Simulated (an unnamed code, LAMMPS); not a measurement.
# How settings change the result for glassy 75SiO2-21Na2O-4CoO (mol %) (71 atoms)

Aim: see how far forces, energy, pressure and gap of glassy 75SiO2-21Na2O-4CoO (mol %) (71 atoms) move when the settings change, and what each change costs. A setting counts as converged where the r.m.s. difference of forces stays under 1 % of the r.m.s. force.

Main program and level: unnamed code; Kohn-Sham DFT, PBE, PAW (set soft_2), plane waves.

This is a report of a sequence of runs, with most program output left out.

### Step 1. The structure

The cell holds 71 atoms: 18 Si, 10 Na, 1 Co and 42 O. Its edges and angles: a = 9.925 Å, b = 9.925 Å, c = 9.925 Å, α = 90.0°, β = 90.0°, γ = 90.0°. 71 atoms (18 Si, 10 Na, 1 Co, 42 O) placed at random at 2.44 g/cm³, melted at 4000 K for 10 ps at fixed volume with the Morse and Coulomb pair potential with partial charges (Pedone, Malavasi, Menziani, Cormack and Segre, J. Phys. Chem. B 110, 11780 (2006)). Quenched from 4000 K to 300 K at 30 K/ps and fixed volume, held 10 ps at zero pressure.

What the set-up can't give: The quench rate of 30 K/ps is orders of magnitude faster than experiment, which tends to freeze in extra defects. The starting topology of bonds comes from the classical model, and needn't be the one that DFT or experiment would give. Without a Hubbard term or exact exchange, open shells on Co are likely too delocalised.

### Step 2. Making the structure

A classical potential supplies the starting structure, since it reaches far longer times than DFT.

This step: classical MD, Morse and Coulomb pair potential with partial charges (Pedone, Malavasi, Menziani, Cormack and Segre, J. Phys. Chem. B 110, 11780 (2006)) (LAMMPS 22 Jul 2025 - Update 4).

File in.lmp:

```
# melt-quench of Si18Na10Co1O42
units metal
atom_style charge
boundary p p p
region box block 0 9.9985 0 9.9985 0 9.9985
create_box 4 box
mass 1 28.0850   # Si
mass 2 22.9898   # Na
mass 3 58.9332   # Co
mass 4 15.9990   # O
create_atoms 1 random 18 70352 NULL overlap 1.5 maxtry 2000
create_atoms 2 random 10 70359 NULL overlap 1.5 maxtry 2000
create_atoms 3 random 1 70366 NULL overlap 1.5 maxtry 2000
create_atoms 4 random 42 70373 NULL overlap 1.5 maxtry 2000
pair_style hybrid/overlay pedone 5.5 coul/long 8.0
pair_coeff * * coul/long
pair_coeff 1 4 pedone 0.340554 2.006700 2.100000 1   # Si-O
pair_coeff 2 4 pedone 0.023363 1.763867 3.006315 5   # Na-O
pair_coeff 3 4 pedone 0.012958 2.361272 2.756282 3   # Co-O
pair_coeff 4 4 pedone 0.042395 1.379316 3.618701 22   # O-O
set type 1 charge 2.4
set type 2 charge 0.6
set type 3 charge 1.2
set type 4 charge -1.2
kspace_style pppm 1.0e-4
neigh_modify delay 0 every 1 check yes
thermo_style custom step time temp pe press density
thermo_modify norm yes
timestep 0.002
thermo 100
min_style cg
minimize 1e-4 1e-4 200 2000
reset_timestep 0
velocity all create 4000 70353 mom yes dist gaussian
# [... 11 lines left out ...]
fix md all nvt temp 4000 300 0.2
run 61667 post no
unfix md
thermo 1666
fix md all npt temp 300 300 0.2 iso 0 0 2
run 5000 post no
unfix md
write_dump all custom glass.dump id type xs ys zs modify sort id
```

The run is started by

```bash
$ lmp -in in.lmp -log none -nocite
```

### Step 3. Plane-wave single point

This run is the reference for what follows, at a cutoff of 420 eV.

File input.yaml:

```yaml
crystal:
  lattice:
    - [9.92505, 0.0, 0.0]
    - [0.0, 9.92505, 0.0]
    - [0.0, 0.0, 9.92505]
  atoms:
    - { symbol: Si, position: [0.26251, 0.43752, 0.18458] }
    - { symbol: Si, position: [0.49441, 0.38449, 0.82426] }
    - { symbol: Si, position: [0.66102, 0.19773, 0.01974] }
    - { symbol: Si, position: [0.20654, 0.74176, 0.24242] }
    - { symbol: Si, position: [0.61316, 0.58453, 0.43026] }
    - { symbol: Si, position: [0.53459, 0.32482, 0.28772] }
    - { symbol: Si, position: [0.18532, 0.40487, 0.88227] }
    - { symbol: Si, position: [0.40163, 0.97894, 0.27042] }
[... 59 atom lines left out ...]
    - { symbol: O, position: [0.13561, 0.82977, 0.84316] }
    - { symbol: O, position: [0.05982, 0.81296, 0.21302] }
    - { symbol: O, position: [0.24696, 0.60268, 0.1786] }
    - { symbol: O, position: [0.5512, 0.27001, 0.922] }
magnetization:
  spin_polarized: true
kpoints:
  mp_grid: { grid: [2, 2, 2] }
hamiltonian:
  xc: pbe
scf:
  occupations: { method: gaussian, width: 0.025 }
output:
  forces: true
  stress: true
  populations: true
  dos:
    method: { smearing: { sigma: 0.1 } }
    de: 0.1
    projected: { site_lists: { Co: [Co], Na: [Na], O: [O], Si: [Si] } }
  eigenvalues: true
  bader: true
  write_density: true
  write_potential: true
  volumetric_format: npy
  elf: true
```

The run is started by

```bash
$ dft run input.yaml --threads 8 --pin off --max-ram 15872MiB --backend cpu --events-out ev --progress --plain --runs-dir out
```

It took 3.4 min on 8 threads of Arm Neoverse V2, shared host; peak memory 10 GiB; 27 min of CPU time.

The program notes that the exchange-correlation potential is rough where the density is thin.

Numbers from this run:

```yaml
free_energy: -55333.1582 eV
free_energy_per_atom: -779.3403 eV/atom
scf_cycles: 16
pressure: 6.948 GPa
r_m_s_force_component: 1.471 eV/Å
longest_force: 6.039 eV/Å
fermi_energy: 4.964 eV
spacing_of_highest_filled_and_lowest_empty_level: 0.8371 eV
total_moment: -3 μB
absolute_moment: 3.066 μB
spilling_of_the_projection: 0.01045
```

The r.m.s. force component of 1.5 eV/Å and the pressure of 6.9 GPa set the scale for the differences below.

### Step 4. Cutoff 200 eV

The basis is cut, and this run measures the price in accuracy. It goes from 420 to 200 eV.

input.yaml, the sections that differ from step 3:

```yaml
output:
  forces: true
  stress: true
  populations: true
  dos:
    method: { smearing: { sigma: 0.15 } }
    de: 0.1
    projected: { site_lists: { Co: [Co], Na: [Na], O: [O], Si: [Si] } }
  eigenvalues: true
basis:
  ecutwfc: "200 eV"
# crystal, magnetization, kpoints, hamiltonian, scf: as in step 3
```

The job ended after 52 s (8 threads; peak memory 3.9 GiB; 6.7 min of CPU time).

The program notes that the cutoff lies under the one recommended for these potentials and the stability of the SCF solution was not settled.

Forces differ from the reference by 333 meV/Å r.m.s., 23 % of their size, far over a tolerance of 1 %; the energy by +4707 meV/atom, the pressure by +0.79 GPa and the gap by -0.15 eV. The setting is coarser than the default on purpose.

### Step 5. Functional LDA

LDA has no gradient correction and tends to overbind.

This step: Kohn-Sham DFT, LDA, PAW (set soft_2), plane waves (unnamed code).

Changes to input.yaml since step 4:

```diff
@@ -12,3 +12,3 @@
 hamiltonian:
-  xc: pbe
+  xc: lda
 scf:
@@ -20,3 +20,3 @@
   dos:
-    method: { smearing: { sigma: 0.15 } }
+    method: { smearing: { sigma: 0.1 } }
     de: 0.1
@@ -24,3 +24 @@
   eigenvalues: true
-basis:
-  ecutwfc: "200 eV"
```

Run time: 2.1 min. Hardware: 8 threads; peak memory 10 GiB; 17 min of CPU time.

Forces differ from the reference by 168 meV/Å r.m.s., 11 % of their size; the pressure by -6.5 GPa and the gap by -0.64 eV.

### Step 6. Dispersion D3(BJ)+ATM

Semilocal functionals miss long-range dispersion, so a term for it is added. Such a term doesn't depend on the density, so the levels stay.

This step: Kohn-Sham DFT, PBE+D3(BJ) with three-body term, PAW (set soft_2), plane waves (unnamed code).

Changes to input.yaml since step 5:

```diff
@@ -12,3 +12,4 @@
 hamiltonian:
-  xc: lda
+  xc: pbe
+  dispersion: d3bjatm
 scf:
```

Elapsed: 2 min, on 8 threads; peak memory 10 GiB; 15 min of CPU time.

Forces differ from the reference by 8.6 meV/Å r.m.s., 0.58 % of their size; the pressure by -1.7 GPa.

### Step 7. Cutoff 250 eV

The basis is cut, and this run measures the price in accuracy. It goes from 420 to 250 eV.

This step: Kohn-Sham DFT, PBE, PAW (set soft_2), plane waves (unnamed code).

Changes to input.yaml since step 6:

```diff
@@ -13,3 +13,2 @@
   xc: pbe
-  dispersion: d3bjatm
 scf:
@@ -21,3 +20,3 @@
   dos:
-    method: { smearing: { sigma: 0.1 } }
+    method: { smearing: { sigma: 0.08 } }
     de: 0.1
@@ -25 +24,3 @@
   eigenvalues: true
+basis:
+  ecutwfc: "250 eV"
```

The job ended after 71 s (8 threads; peak memory 5.2 GiB; 9.3 min of CPU time).

Forces differ from the reference by 140 meV/Å r.m.s., 9.5 % of their size, far over a tolerance of 1 %; the energy by +1219 meV/atom, the pressure by +1.6 GPa and the gap by -0.033 eV. The setting is coarser than the default on purpose.

### Step 8. Functional BLYP

BLYP pairs Becke exchange with LYP correlation, a common choice for molecules and liquids; it tends to underbind solids.

This step: Kohn-Sham DFT, BLYP, PAW (set soft_2), plane waves (unnamed code).

Changes to input.yaml since step 7:

```diff
@@ -12,3 +12,3 @@
 hamiltonian:
-  xc: pbe
+  xc: blyp
 scf:
@@ -20,3 +20,3 @@
   dos:
-    method: { smearing: { sigma: 0.08 } }
+    method: { smearing: { sigma: 0.1 } }
     de: 0.1
@@ -24,3 +24 @@
   eigenvalues: true
-basis:
-  ecutwfc: "250 eV"
```

Run time: 2 min. Hardware: 8 threads; peak memory 10 GiB.

Forces differ from the reference by 36 meV/Å r.m.s., 2.4 % of their size; the pressure by +1.2 GPa and the gap by +0.024 eV.

### Step 9. Γ point alone

Γ alone is the cheapest sampling; it is sound only if the cell is large enough.

This step: Kohn-Sham DFT, PBE, PAW (set soft_2), plane waves (unnamed code).

Changes to input.yaml since step 8:

```diff
@@ -10,5 +10,5 @@
 kpoints:
-  mp_grid: { grid: [2, 2, 2] }
+  mp_grid: { grid: [1, 1, 1] }
 hamiltonian:
-  xc: blyp
+  xc: pbe
 scf:
```

The job ended after 15 s (8 threads; peak memory 1.9 GiB).

Forces differ from the reference by 5.9 meV/Å r.m.s., 0.40 % of their size, within a tolerance of 1 %; the energy by +1.2 meV/atom. The setting is coarser than the default on purpose.

### Step 10. Functional PBEsol

PBEsol restores the gradient expansion of exchange for slowly varying densities and usually gives shorter bonds in solids than PBE.

This step: Kohn-Sham DFT, PBEsol, PAW (set soft_2), plane waves (unnamed code).

Changes to input.yaml since step 9:

```diff
@@ -10,5 +10,5 @@
 kpoints:
-  mp_grid: { grid: [1, 1, 1] }
+  mp_grid: { grid: [2, 2, 2] }
 hamiltonian:
-  xc: pbe
+  xc: pbesol
 scf:
```

Elapsed: 2 min, on 8 threads; peak memory 10 GiB.

Forces differ from the reference by 60 meV/Å r.m.s., 4.1 % of their size; the pressure by -2.5 GPa and the gap by -0.25 eV.

### Step 11. The ladder side by side

Each row is set against the plane-wave reference (Kohn-Sham DFT, PBE, PAW (set soft_2), plane waves; r.m.s. force component 1.47 eV/Å). Energies are set beside the reference only for runs with its functional, potentials and electron count. The program adds a Pulay correction for the finite basis to its stress, so pressure follows the cutoff otherwise than in a code without one. Times are for 8 threads of Arm Neoverse V2, shared host. The reference's time includes Bader charges, ELF and grids, which some other runs skip.

```tsv
run	Δ force, r.m.s. (meV/Å)	share of r.m.s. force (%)	Δ energy (meV/atom)	Δ pressure (GPa)	Δ gap (eV)	cycles	time	host memory (GiB)	moment (μB)
reference	-	-	-	-	-	16	3.4 min	10	-3.0
cutoff 200 eV	333	22.6	4707	0.787	-0.150	20	52 s	3.9	-3.0
functional LDA	168	11.4	-	-6.52	-0.642	19	2.1 min	10	-3.0
dispersion D3(BJ)+ATM	8.57	0.583	-	-1.65	0	16	2 min	10	-3.0
cutoff 250 eV	140	9.53	1219	1.59	-0.0334	20	71 s	5.2	-3.0
functional BLYP	35.9	2.44	-	1.25	0.0244	16	2 min	10	-3.0
Γ point alone	5.88	0.400	1.21	-0.0073	0.002	16	15 s	1.9	-3.0
functional PBEsol	60.4	4.11	-	-2.52	-0.249	16	2 min	10	-3.0
```

### Step 12. What the reference run shows

With the settings judged, the reference run is read for its physics.

Neighbours are counted within 2.12 Å (O-Si), 2.83 Å (O-Na), 2.38 Å (O-Co).

Length of the force by element and coordination:

```tsv
element	coordination	atoms	mean length of the force (eV/Å)	spread	least	most
Co	all	1	1.04	0	1.04	1.04
Na	all	10	0.813	0.365	0.308	1.72
Na	3	4	0.770	0.135	0.564	0.943
Na	4	5	0.905	0.474	0.308	1.72
Na	5	1	0.523	0	0.523	0.523
O	all	42	2.28	1.28	0.389	6.04
O	2	22	2.02	0.815	0.700	4.06
O	3	13	2.23	1.69	0.389	6.04
O	4	5	3.22	1.34	0.689	4.66
O	5	2	3.04	0.718	2.32	3.76
Si	all	18	2.90	0.863	1.50	4.65
```

Löwdin charges by element and coordination (they lack the spilled electrons, 0.063 e an atom on average):

```tsv
element	coordination	atoms	mean charge (e)	spread	least	most
Co	all	1	1.19	0	1.19	1.19
Na	all	10	0.805	0.0163	0.781	0.827
Na	3	4	0.813	0.0077	0.804	0.825
Na	4	5	0.803	0.0178	0.781	0.827
Na	5	1	0.781	0	0.781	0.781
O	all	42	-0.856	0.0742	-1.01	-0.779
O	2	22	-0.806	0.012	-0.824	-0.779
O	3	13	-0.874	0.0655	-0.968	-0.805
O	4	5	-0.979	0.0412	-1.01	-0.898
O	5	2	-0.974	0.0354	-1.01	-0.938
Si	all	18	1.73	0.0534	1.62	1.78
```

Magnetic moments by element and coordination:

```tsv
element	coordination	atoms	mean moment (μB)	spread	least	most
Co	all	1	-2.37	0	-2.37	-2.37
Na	all	10	0	2.0e-4	-3.0e-4	6.0e-4
Na	3	4	0	0	0	1.0e-4
Na	4	5	1.0e-4	3.0e-4	-3.0e-4	6.0e-4
Na	5	1	1.0e-4	0	1.0e-4	1.0e-4
O	all	42	-0.0063	0.0164	-0.0666	0
O	2	22	-2.0e-4	4.0e-4	-0.0015	0
O	3	13	-0.0111	0.0199	-0.0666	0
O	4	5	-0.0105	0.0202	-0.0508	0
O	5	2	-0.0309	0.0293	-0.0602	-0.0017
Si	all	18	-3.0e-4	6.0e-4	-0.0019	0
```

Bader charges by element and coordination:

```tsv
element	coordination	atoms	mean Bader charge (e)	spread	least	most
Co	all	1	1.23	0	1.23	1.23
Na	all	10	0.878	0.0131	0.853	0.896
Na	3	4	0.885	0.0094	0.869	0.893
Na	4	5	0.875	0.0143	0.853	0.896
Na	5	1	0.868	0	0.868	0.868
O	all	42	-1.65	0.0385	-1.69	-1.54
O	2	22	-1.67	0.0085	-1.69	-1.65
O	3	13	-1.64	0.0476	-1.68	-1.54
O	4	5	-1.62	0.0404	-1.65	-1.54
O	5	2	-1.60	0.0464	-1.64	-1.55
Si	all	18	3.29	0.0158	3.25	3.31
```

States in the cell by windows of 1 eV, zero at the Fermi level; the larger projections on atomic orbitals stand beside the total:

```tsv
from (eV)	to (eV)	total up	total down	O p	Si p	O s
-18	-17	2.9	2.9	0.1	0.8	4.6
-17	-16	0.1	0.1	0.0	0.0	0.2
-16	-12	0.0	0.0	0.0	0.0	0.0
-12	-11	3.6	3.6	4.8	0.3	0.3
-11	-10	4.5	4.5	6.2	0.7	0.5
-10	-9	5.6	5.6	8.0	1.3	0.5
-9	-8	10.1	10.1	15.4	3.8	0.3
-8	-7	6.2	6.2	9.6	2.5	0.1
-7	-6	9.7	10.1	15.7	1.9	1.0
-6	-5	21.6	22.1	37.6	2.7	1.4
-5	-4	23.7	23.8	43.0	1.6	0.7
-4	-3	21.8	21.5	40.2	1.0	0.4
-3	-2	13.2	14.6	25.1	0.4	0.2
-2	-1	6.1	8.8	12.3	0.3	0.1
-1	0	1.9	0.0	0.2	0.0	0.0
0	1	2.0	0.0	0.2	0.0	0.0
1	2	1.1	0.1	0.1	0.0	0.1
2	3	1.5	1.5	0.2	0.1	0.4
3	4	2.4	2.6	0.4	0.4	0.7
4	5	5.5	5.4	0.9	1.9	1.2
```

Between -26 and -18 eV lie 138 more states.

The stored curve holds about 403 of the 431 electrons; the rest, give or take the few that broadening carries across the Fermi level, lie in deeper levels below its range.

The levels nearest the highest filled one (over half full), pooled over k-points and spins:

```tsv
level less the highest filled one (eV)	occupation
-0.0022	1
-0.0018	1
-0.0014	1
-7.0e-4	1
0	1
0	1
0.837	0
0.837	0
0.838	0
0.838	0
0.838	0
0.838	0
```

Spin density in the ac plane at fractional y = 0.391, with atoms of Si and Na and O within 0.2 Å of it.

Values in units of 1e-2 e/Å³, 13 rows by 16 columns, each cell a mean:
```
 0.0  0.0  0.0  0.0  0.0  0.0  0.0  0.0  0.0  0.0  0.0 -0.1 -0.1  0.0  0.0  0.0
-0.2 -0.5 -0.4 -0.1  0.0  0.0  0.0  0.0  0.0  0.0  0.0  0.0  0.0  0.0  0.0  0.0
-0.6 -1.4 -0.9 -0.2 -0.1 -0.1  0.0  0.0  0.0  0.0  0.0  0.0  0.0  0.0  0.0  0.0
-0.1 -0.3 -0.2 -0.1  0.0  0.0  0.0  0.0  0.0  0.0  0.0  0.0  0.0  0.0  0.0  0.0
 0.0  0.0  0.0  0.0  0.0  0.0  0.0  0.0  0.0  0.0  0.0  0.0  0.0  0.0  0.0  0.0
 0.0  0.0  0.0  0.0  0.0  0.0  0.0  0.0  0.0  0.0  0.0  0.0  0.0  0.0  0.0  0.0
 0.0  0.0  0.0  0.0  0.0  0.0  0.0  0.0  0.0  0.0  0.0  0.0  0.0  0.0  0.0  0.0
 0.0  0.0  0.0  0.0  0.0  0.0  0.0  0.0  0.0  0.0  0.0  0.0  0.0  0.0  0.0  0.0
 0.0  0.0  0.0  0.0  0.0  0.0  0.0  0.0  0.0  0.0  0.0  0.0  0.0  0.0  0.0  0.0
 0.0  0.0  0.0  0.0  0.0  0.0  0.0  0.0  0.0  0.0  0.0  0.0  0.0  0.0  0.0  0.0
 0.0  0.0  0.0  0.0  0.0  0.0  0.0  0.0  0.0  0.0  0.0  0.0  0.0  0.0  0.0  0.0
 0.0  0.0  0.0  0.0  0.0  0.0  0.0  0.0  0.0  0.0  0.0  0.0  0.0  0.0  0.0  0.0
 0.0  0.0  0.0 -0.1  0.0  0.0  0.0  0.0  0.0  0.0  0.0 -0.1 -0.1  0.0  0.0  0.0
```
Columns run along a (9.9 Å), rows up along c (9.9 Å). Atoms in or near the plane, at fractional coordinates: Si at (0.49, 0.82), Si at (0.19, 0.88), Na at (0.87, 0.66), O at (0.33, 0.82), O at (0.22, 0.04), O at (0.42, 0.23).

(Continued in part 2 of 2.)

[Logs are printed without paths, hosts, clocks, repeated set-up lines and the standing remarks that a program may print on its own settings, such as how far it seeks lower states.]

[Hosts, paths, dates, database ids (printed as entryN), source tags and the programs' standing remarks are cut or masked in the printed files.]
